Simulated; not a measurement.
# MgHClO (model structure) sheet: optical absorption

Aim: how much light one layer of MgHClO (model structure) absorbs, and at which energies. The cell was made here by substitution or stacking, whether or not such a phase is known.

Program: an electronic-structure code. Level of theory: DFT, PBE, plane-wave PAW, default files, scalar-relativistic, independent-particle optical response without local fields. Results are calculated unless marked as measured.

### 1. Starting point

The cell holds 4 atoms: 1 Cl, 1 Mg, 1 O and 1 H. Its edges and angles: a = 3.636 Å, b = 3.636 Å, c = 30.635 Å, α = 90.0°, β = 90.0°, γ = 60.0°. All Cd replaced by Mg in a single layer of CdHClO. Vacuum lies along c. The height across the vacuum is the one that the program set for its solve, not the one typed.

### 2. Relaxation

Spectra hang on bond lengths, so the cell is first brought to its minimum.

This step: DFT, PBE, plane-wave PAW, default files, scalar-relativistic, relaxation.

The input, input.yaml:

```yaml
crystal:
  lattice:
    - [3.63595172, 0.0, 0.0]
    - [1.81797586, 3.14882656, 0.0]
    - [0.0, 0.0, 19.44460935]
  atoms:
    - { symbol: Cl, position: [0.33333333, 0.33333333, 0.41212232] }
    - { symbol: Mg, position: [0.0, 0.0, 0.49804774] }
    - { symbol: O, position: [0.66666667, 0.66666667, 0.54048063] }
    - { symbol: H, position: [0.66666667, 0.66666667, 0.58787768] }
  periodic: [true, true, false]
kpoints:
  mp_grid: { grid: [8, 8, 1] }
scf:
  occupations: { method: fermi_dirac, width: 0.05 }
hamiltonian:
  xc: pbe
  pseudopotentials: { kind: paw }
output:
  forces: true
  stress: true
relax:
  f_tol: 0.02
  max_steps: 50
  cell: {}
```

Command:

```
dft run input.yaml --threads 4 --pin off --max-ram 8192MiB --backend cpu --events-out ev --progress --plain --runs-dir out
```

Numbers of over 12 decimals in the logs are rounded to 6 here.

Log:

```text
Warning: crystal.periodic: the lattice vector that does not repeat stood 0.000° off the slab's normal, 19.445 Å along it as the deck builds it. The run solves the slab on a vector along the normal, 30.635 Å long, with every atom where it was (on the deck's vector they left 16.03 Å outside them, and the widest stretch free of ions among them is 1.67 Å). A fractional position that the run reports is one of the run's ce [...]
crystal.periodic: the lattice vector that does not repeat stood 0.000° off the slab's normal, 19.445 Å along it as the deck builds it. The run solves the slab on a vector along the normal, 30.635 Å long, with every atom where it was (on the deck's vector they left 16.03 Å outside them, and the widest stretch free of ions among them is 1.67 Å). A fractional position that the run reports is one of the run's cell, which [...]
Engine: dft, aarch64-unknown-linux-gnu
Pseudopotentials: kind: paw
Pseudopotential: Cl, paw, valence charge 7, recommended cutoff 420 eV (normal), Cl.paw
Pseudopotential: Mg, paw, valence charge 10, recommended cutoff 420 eV (normal), Mg.paw
Pseudopotential: O, paw, valence charge 6, recommended cutoff 420 eV (normal), O.paw
Pseudopotential: H, paw, valence charge 1, recommended cutoff 420 eV (normal), H.paw
Functional definition: PBE
  parameter kappa = 0.804
  parameter beta = 0.066725
  exchange = pbe_x(kappa = kappa, mu = beta*pi^2/3)
  correlation = pbe_c(beta = beta)
Crystal: 4 atoms, lattice volume = 350.739 Å³
Basis set: ecut = 420 eV, 6787 PW (Γ), exchange–correlation on 50×50×432 points (8 copies of the dense FFT grid, shifted against one another)
Bands: 16, of which v1, the nominal top of the filled ones, is band 12 counted from 1 (11 counted from 0)
Symmetry: 6 space group operations
Space group: P3m1 (ITA 156), of the structure as read, at distance tolerance 7.1e-5 Å
k-points: 10 of 64 (time reversal used)
Non-local potential: Cl, projectors of the file, l = 0: 2, l = 1: 2, l = 2: 2
Non-local potential: Mg, projectors of the file, l = 0: 3, l = 1: 2, l = 2: 1
Non-local potential: O, projectors of the file, l = 0: 2, l = 1: 2, l = 2: 1
Non-local potential: H, projectors of the file, l = 0: 2, l = 1: 1
PAW form: soft (Blöchl's): semilocal exchange-correlation on the pseudo side does not see the compensation charge
PAW one-centre angular grid: Cl, 110 points (default); XC on 64 Gauss nodes
PAW one-centre angular grid: Mg, 110 points (default); XC on 64 Gauss nodes
PAW one-centre angular grid: O, 110 points (default); XC on 64 Gauss nodes
PAW one-centre angular grid: H, 110 points (default); XC on 64 Gauss nodes
Initial density: superposition of atomic densities (neutral atoms: chi_scale 0, normalization atom), corrected by the library's trained network
Initial wavefunctions: pseudopotential atomic-orbital guess
Functional: x = pbe(κ = 0.804, μ = 0.219515), c = pbe(β = 0.066725)
SCF iter   1: F=—  HF=-3590.525706 eV  |F-HF|=—  |Δ(HF+E_count)|=         —  Δρ=1.58e-3  dr2=1.46e-2  ethr=1.77e-3  ⟨swp⟩=11.0  Hψ=1231  notcnv=0
preconditioner: auto → none  [insulator: Δε(μ)=1.177 eV  Ē_g=9.270 eV  σ=0.050 eV  W_gap=1.00  n_scr=16 (ndim 8)  ℏωp=7.4 eV  f_vac=0.790  D(μ)=0.00/eV (n_scr^D=0)  ε∞_Penn≈1.6]
SCF iter   2: F=—  HF=-3590.523165 eV  |F-HF|=—  |Δ(HF+E_count)|=   2.54e-3  Δρ=7.58e-4  dr2=3.34e-3  ethr=6.08e-5  ⟨swp⟩=2.3  Hψ=347  notcnv=0
SCF iter   3: F=—  HF=-3590.523169 eV  |F-HF|=—  |Δ(HF+E_count)|=   3.82e-6  Δρ=4.61e-4  dr2=2.18e-3  ethr=1.39e-5  ⟨swp⟩=3.4  Hψ=293  notcnv=0
SCF iter   4: F=—  HF=-3590.522804 eV  |F-HF|=—  |Δ(HF+E_count)|=   3.65e-4  Δρ=1.28e-4  dr2=1.34e-4  ethr=9.09e-6  ⟨swp⟩=2.0  Hψ=232  notcnv=0
SCF iter   5: F=—  HF=-3590.522793 eV  |F-HF|=—  |Δ(HF+E_count)|=   1.09e-5  Δρ=5.44e-5  dr2=6.16e-6  ethr=5.60e-7  ⟨swp⟩=2.2  Hψ=237  notcnv=0
SCF iter   6: F=—  HF=-3590.522834 eV  |F-HF|=—  |Δ(HF+E_count)|=   4.15e-5  Δρ=2.47e-5  dr2=2.35e-6  ethr=2.57e-8  ⟨swp⟩=2.9  Hψ=266  notcnv=0
SCF iter   7: F=-3590.522834 eV  HF=-3590.522834 eV  |F-HF|=3.17e-8  |Δ(HF+E_count)|=   1.85e-7  Δρ=5.22e-6  dr2=4.82e-8  ethr=4.17e-10  ⟨swp⟩=4.9  Hψ=765  notcnv=0
SCF 1 converged in 7 iterations: F = -3590.522834 eV  dr2 = 4.82e-8
  greatest PAW one-centre occupation: 1.000 electrons in one spin orbital (limit 2), on the Mg atom at site 1 (counted from 0), in its partial waves of l = 0
relax step   1: F+E_penalty+E_count = -3590.52283448 eV  Δ(F+E_penalty+E_count) = +0.000e0 eV  max|allowed force component| = 2.941e0 eV/Å  Δτ_max = 0.0000 Å  P = -4.013 N/m  Ω = 350.739 Å³  fix = [c, alpha, beta]  reactions: c -0.000 N/m  (7 SCF iters, dr2 threshold 1.00e-7 eV, accepted)
Crystal: 4 atoms, lattice volume = 330.790 Å³
Basis set: ecut = 420 eV, 6409 PW (Γ), exchange–correlation on 50×50×432 points (8 copies of the dense FFT grid, shifted against one another)
Initial density: handed on by an earlier stage of this run
Initial wavefunctions: those handed on with the density
iter 1 solved again at ethr=2.51e-3 eV; its pass at ethr=3.10e-3 eV (dr2=6.03e-1 eV) is discarded
SCF iter   1: F=—  HF=-3591.065031 eV  |F-HF|=—  |Δ(HF+E_count)|=         —  Δρ=5.31e-3  dr2=6.10e-1  ethr=2.51e-3  ⟨swp⟩=1.0  Hψ=1279  notcnv=0
preconditioner: auto → none  [insulator: Δε(μ)=1.947 eV  Ē_g=9.691 eV  σ=0.050 eV  W_gap=1.00  n_scr=16 (ndim 8)  ℏωp=7.6 eV  f_vac=0.802  D(μ)=0.00/eV (n_scr^D=0)  ε∞_Penn≈1.6]
SCF iter   2: F=—  HF=-3590.970961 eV  |F-HF|=—  |Δ(HF+E_count)|=   9.41e-2  Δρ=5.54e-3  dr2=2.92e-1  ethr=2.51e-3  ⟨swp⟩=6.3  Hψ=665  notcnv=0  defer=1
SCF iter   3: F=—  HF=-3590.892889 eV  |F-HF|=—  |Δ(HF+E_count)|=   7.81e-2  Δρ=1.54e-3  dr2=7.46e-3  ethr=1.22e-3  ⟨swp⟩=4.4  Hψ=385  notcnv=0
SCF iter   4: F=—  HF=-3590.892637 eV  |F-HF|=—  |Δ(HF+E_count)|=   2.51e-4  Δρ=8.68e-4  dr2=2.48e-3  ethr=3.11e-5  ⟨swp⟩=3.5  Hψ=352  notcnv=0
SCF iter   5: F=—  HF=-3590.892221 eV  |F-HF|=—  |Δ(HF+E_count)|=   4.16e-4  Δρ=2.30e-4  dr2=1.44e-4  ethr=1.03e-5  ⟨swp⟩=2.3  Hψ=258  notcnv=0
SCF iter   6: F=—  HF=-3590.892298 eV  |F-HF|=—  |Δ(HF+E_count)|=   7.71e-5  Δρ=9.72e-5  dr2=2.47e-5  ethr=6.01e-7  ⟨swp⟩=3.3  Hψ=277  notcnv=0
SCF iter   7: F=—  HF=-3590.892312 eV  |F-HF|=—  |Δ(HF+E_count)|=   1.37e-5  Δρ=2.60e-5  dr2=4.85e-6  ethr=1.03e-7  ⟨swp⟩=2.1  Hψ=244  notcnv=0
SCF iter   8: F=-3590.892312 eV  HF=-3590.892312 eV  |F-HF|=6.45e-8  |Δ(HF+E_count)|=   5.07e-7  Δρ=5.33e-6  dr2=1.32e-7  ethr=1.67e-9  ⟨swp⟩=4.9  Hψ=790  notcnv=0
SCF 2 converged in 8 iterations: F = -3590.892312 eV  dr2 = 1.32e-7
[...]
preconditioner: auto → none  [insulator: Δε(μ)=3.363 eV  Ē_g=12.359 eV  σ=0.050 eV  W_gap=1.00  n_scr=16 (ndim 8)  ℏωp=8.3 eV  f_vac=0.796  D(μ)=0.00/eV (n_scr^D=0)  ε∞_Penn≈1.4]
SCF iter   2: F=—  HF=-3590.973213 eV  |F-HF|=—  |Δ(HF+E_count)|=   1.02e-2  Δρ=2.22e-3  dr2=3.03e-2  ethr=2.59e-4  ⟨swp⟩=4.7  Hψ=385  notcnv=0
SCF iter   3: F=—  HF=-3590.965886 eV  |F-HF|=—  |Δ(HF+E_count)|=   7.33e-3  Δρ=1.06e-3  dr2=1.64e-3  ethr=1.26e-4  ⟨swp⟩=2.7  Hψ=302  notcnv=0
SCF iter   4: F=—  HF=-3590.965676 eV  |F-HF|=—  |Δ(HF+E_count)|=   2.10e-4  Δρ=2.34e-4  dr2=1.25e-4  ethr=6.83e-6  ⟨swp⟩=2.3  Hψ=267  notcnv=0
SCF iter   5: F=—  HF=-3590.965729 eV  |F-HF|=—  |Δ(HF+E_count)|=   5.28e-5  Δρ=1.00e-4  dr2=1.78e-5  ethr=5.21e-7  ⟨swp⟩=2.1  Hψ=239  notcnv=0
SCF iter   6: F=—  HF=-3590.965729 eV  |F-HF|=—  |Δ(HF+E_count)|=   2.26e-8  Δρ=3.03e-5  dr2=1.35e-6  ethr=7.41e-8  ⟨swp⟩=2.4  Hψ=231  notcnv=0
SCF iter   7: F=-3590.965730 eV  HF=-3590.965730 eV  |F-HF|=1.15e-8  |Δ(HF+E_count)|=   6.00e-7  Δρ=6.36e-6  dr2=6.99e-8  ethr=1.67e-9  ⟨swp⟩=6.0  Hψ=666  notcnv=0
SCF 3 converged in 7 iterations: F = -3590.965730 eV  dr2 = 6.99e-8
relax step   3: F+E_penalty+E_count = -3590.96572986 eV  Δ(F+E_penalty+E_count) = -7.342e-2 eV  max|allowed force component| = 3.338e-1 eV/Å  Δτ_max = 0.1062 Å  P = -1.530 N/m  Ω = 323.917 Å³  energy of the carried Pulay correction = +8.647e-3 eV  fix = [c, alpha, beta]  reactions: c -0.000 N/m  (7 SCF iters, dr2 threshold 4.00e-7 eV, accepted)
[...]
relax step   4: F+E_penalty+E_count = -3590.98899250 eV  Δ(F+E_penalty+E_count) = -2.326e-2 eV  max|allowed force component| = 2.643e-1 eV/Å  Δτ_max = 0.0282 Å  P = -0.325 N/m  Ω = 314.378 Å³  energy of the carried Pulay correction = +1.189e-2 eV  fix = [c, alpha, beta]  reactions: c -0.000 N/m  (7 SCF iters, dr2 threshold 4.00e-7 eV, accepted)
[...]
relax step   5: F+E_penalty+E_count = -3590.99382671 eV  Δ(F+E_penalty+E_count) = -4.834e-3 eV  max|allowed force component| = 9.792e-2 eV/Å  Δτ_max = 0.0145 Å  P = +0.025 N/m  Ω = 310.504 Å³  energy of the carried Pulay correction = +1.324e-2 eV  fix = [c, alpha, beta]  reactions: c +0.000 N/m  (6 SCF iters, dr2 threshold 4.00e-7 eV, accepted)
[...]
relax step   6: F+E_penalty+E_count = -3590.99379694 eV  Δ(F+E_penalty+E_count) = +2.977e-5 eV  max|allowed force component| = 1.782e-2 eV/Å  Δτ_max = 0.0038 Å  P = -0.005 N/m  Ω = 310.992 Å³  energy of the carried Pulay correction = +1.306e-2 eV  fix = [c, alpha, beta]  reactions: c -0.000 N/m  (4 SCF iters, dr2 threshold 4.00e-7 eV, accepted)
[...]
relax step   7: F+E_penalty+E_count = -3590.98711554 eV  Δ(F+E_penalty+E_count) = +6.681e-3 eV  max|allowed force component| = 1.367e-2 eV/Å  Δτ_max = 0.0000 Å  P = -0.140 N/m  Ω = 310.992 Å³  fix = [c, alpha, beta]  reactions: c -0.000 N/m  stress off target by 1.40e-1 N/m on what of the cell is left free  SCF on the basis re-selected at this cell (its energy is not comparable with the rows above)  (8 SCF iters)
[...]
relax step   8: F+E_penalty+E_count = -3590.98768700 eV  Δ(F+E_penalty+E_count) = -5.715e-4 eV  max|allowed force component| = 4.709e-3 eV/Å  Δτ_max = 0.0025 Å  P = -0.011 N/m  Ω = 309.826 Å³  energy of the carried Pulay correction = +3.843e-4 eV  fix = [c, alpha, beta]  reactions: c -0.000 N/m  (6 SCF iters, dr2 threshold 2.73e-8 eV, accepted)
iter 1 solved again at ethr=2.30e-6 eV; its pass at ethr=3.10e-3 eV (dr2=5.53e-4 eV) is discarded
SCF iter   1: F=—  HF=-3590.987310 eV  |F-HF|=—  |Δ(HF+E_count)|=         —  Δρ=9.35e-6  dr2=4.98e-8  ethr=2.30e-6  ⟨swp⟩=3.8  Hψ=1670  notcnv=0
eigensolver tolerance schedule: the retry pair's looser diagonalisation over-reported the residual by 11093.57 of it (diagonalisation noise at an unbounded share of the residual, at the tolerance the schedule requests for it); recorded, not acted on — ethr = c·dr2/N_el stays at c = 1.0e-1
preconditioner: auto → none  [insulator: Δε(μ)=2.341 eV  Ē_g=12.127 eV  σ=0.050 eV  W_gap=1.00  n_scr=16 (ndim 8)  ℏωp=8.4 eV  f_vac=0.798  D(μ)=0.00/eV (n_scr^D=0)  ε∞_Penn≈1.5]
SCF iter   2: F=—  HF=-3590.987320 eV  |F-HF|=—  |Δ(HF+E_count)|=   1.07e-5  Δρ=5.49e-6  dr2=3.90e-8  ethr=2.08e-10  ⟨swp⟩=4.8  Hψ=498  notcnv=0
SCF iter   3: F=—  HF=-3590.987320 eV  |F-HF|=—  |Δ(HF+E_count)|=   7.33e-9  Δρ=3.14e-6  dr2=5.06e-9  ethr=1.63e-10  ⟨swp⟩=2.0  Hψ=226  notcnv=0
SCF iter   4: F=—  HF=-3590.987320 eV  |F-HF|=—  |Δ(HF+E_count)|=   1.03e-8  Δρ=7.93e-7  dr2=7.41e-10  ethr=2.11e-11  ⟨swp⟩=2.8  Hψ=329  notcnv=0
SCF iter   5: F=—  HF=-3590.987320 eV  |F-HF|=—  |Δ(HF+E_count)|=  7.66e-10  Δρ=2.32e-7  dr2=9.26e-11  ethr=3.09e-12  ⟨swp⟩=2.1  Hψ=246  notcnv=0
SCF iter   6: F=—  HF=-3590.987320 eV  |F-HF|=—  |Δ(HF+E_count)|=  4.55e-13  Δρ=9.47e-8  dr2=2.34e-11  ethr=1.00e-12  ⟨swp⟩=8.3  Hψ=868  notcnv=0
SCF iter   7: F=-3590.987320 eV  HF=-3590.987320 eV  |F-HF|=1.46e-11  |Δ(HF+E_count)|=  3.64e-12  Δρ=4.74e-8  dr2=6.30e-12  ethr=1.00e-12  ⟨swp⟩=7.6  Hψ=757  notcnv=0
SCF 9 converged in 7 iterations: F = -3590.987320 eV  dr2 = 6.30e-12
relax step   9: F+E_penalty+E_count = -3590.98732038 eV  Δ(F+E_penalty+E_count) = +3.666e-4 eV  max|allowed force component| = 4.630e-3 eV/Å  Δτ_max = 0.0000 Å  P = -0.016 N/m  Ω = 309.826 Å³  fix = [c, alpha, beta]  reactions: c -0.000 N/m  stress off target by 1.64e-2 N/m on what of the cell is left free  SCF on the basis re-selected at this cell (its energy is not comparable with the rows above)  (7 SCF iters)
basis re-selected at this cell: Δ(F+E_penalty+E_count) = +3.666e-4 eV, ΔP = -0.005 N/m vs the last step (what re-selecting the basis moved, of the pressure what is left beyond the Pulay correction that the steps carried, after the strain that the cell walked since its last selection, with what the two solves' SCF thresholds leave and, on support functions, any second-order correction that the steps lacked; it is no m [...]
SCF converged after 7 iterations
Free energy (F): -3590.987320 eV
Harris-Foulkes:  -3590.987320 eV  (|F-HF|=1.46e-11)
Internal energy: -3590.987320 eV  (E = F + TS)
E sigma→0 (E₀):  -3590.987320 eV
Fermi energy:    -4.515600 eV
--- Per-component energies (eV) ---
  E_band       = -620.609089
  E_kinetic    = 428.458597
  E_local      = -35194.260325  (includes V_loc(G=0)·N_el)
  E_nonlocal   = 173.312209
  E_hartree    = 17150.151554
  E_xc         = -219.910725
  E_vxc        = -266.455402  (∫ρ·V_xc dr)
  E_paw        = -1110.800181  (= ΣΔE_a)
  E_vpaw       = -61.968484  (= ΣTr[D̂ρ^β])
  E_aug_tail   = 0.001280  (compensation charges beyond the density's cutoff)
  E_ewald      = 15182.060271
  E_smearing   = -0.000000  (= −TS)
  E_closure    = -0.000000  (closes the sum)
  Σ components = -3590.987320   (vs F -3590.987320, Δ=0.00e0)
--- Forces (eV/Å), atoms counted from 1 ---
  atom   1  Cl     0.00000000    -0.00000000    -0.00043997
  atom   2  Mg     0.00000000    -0.00000000    -0.00019728
  atom   3  O     -0.00000000     0.00000000     0.00462984
  atom   4  H      0.00000000    -0.00000000    -0.00399130
  max |Σ_I F_I| component: 1.31e-6 eV/Å
--- 2D stress c σ (N/m, compression-positive) ---
       -0.016393       0.000000      -0.000000
        0.000000      -0.016393       0.000000
       -0.000000       0.000000      -0.000000
  P = ½ c Tr σ = -0.0164 N/m
--- Relaxed structure (7 steps of the walk, 7 accepted, 2 SCFs on fresh bases) ---
  F+E_penalty+E_count = -3590.98732038 eV   max|allowed force component| = 4.630e-3 eV/Å   (the final SCF, on the basis selected at the relaxed cell)
  cell:  # Å, volume = 309.8263 Å³
    - [3.417314, -8.091206946996596e-18, 0]
    - [1.708657, 2.959481, 0]
    - [0, 0, 30.634989]
  atoms:
    - { symbol: Cl, position: [0.333333, 0.333333, 0.263640] }
    - { symbol: Mg, position: [4.666030891341369e-17, 1.1275702593849246e-16, 0.311604] }
    - { symbol: O, position: [0.666667, 0.666667, 0.343518] }
    - { symbol: H, position: [0.666667, 0.666667, 0.375131] }
```

It took 14 s on 4 threads of Arm Neoverse V2, shared host; peak memory 0.52 GiB.

With the open boundary the program solves in a cell lengthened to 30.6 Å along the normal; volumes below are of that cell.

Relaxation path:

```
step  energy less that of the first step (eV)  largest force component (eV/Å)  volume (Å³)
   1                                   0.0000                          2.9408       350.74
   2                                  -0.3695                          1.0470       330.79
   3                                  -0.4429                          0.3338       323.92
   4                                  -0.4662                          0.2643       314.38
   5                                  -0.4710                          0.0979       310.50
   6                                  -0.4710                          0.0178       310.99
  7*                                  -0.4643                          0.0137       310.99
   8                                  -0.4649                          0.0047       309.83
  9*                                  -0.4645                          0.0046       309.83
```

Relaxation steps marked * repeat the geometry before them on a plane-wave basis chosen anew for their cell, so energy and pressure can jump there.

Forces are held to the 6 operations that the run works with; a distortion that breaks them can't arise in this run.

```
cell as run  before  after  change
      a (Å)   3.636  3.417  -6.0 %
      b (Å)   3.636  3.417  -6.0 %
```

The atoms that moved most (Å, along periodic axes as changes of fractional coordinates times the final cell, across vacuum about the mean position):

```
atom     dx     dy      dz  length
 Mg2  0.000  0.000  -0.138   0.138
 Cl1  0.000  0.000   0.063   0.063
  H4  0.000  0.000   0.061   0.061
  O3  0.000  0.000   0.014   0.014
```

Final coordinates:

```xyz
4
Lattice="3.4173 0.0000 0.0000 1.7087 2.9595 0.0000 0.0000 0.0000 30.6350" Properties=species:S:1:pos:R:3
Cl    1.7087    0.9865    8.0766
Mg    0.0000    0.0000    9.5460
O     3.4173    1.9730   10.5237
H     3.4173    1.9730   11.4921
```

The relaxation ends with a largest force component of 0.0046 eV/Å.

[end of part 1 of 3]

[Logs are printed without paths, hosts, clocks, repeated set-up lines and the standing remarks that a program may print on its own settings, such as how far it seeks lower states.]

[Hosts, paths, dates, database ids (printed as entryN), source tags and the programs' standing remarks are cut or masked in the printed files.]
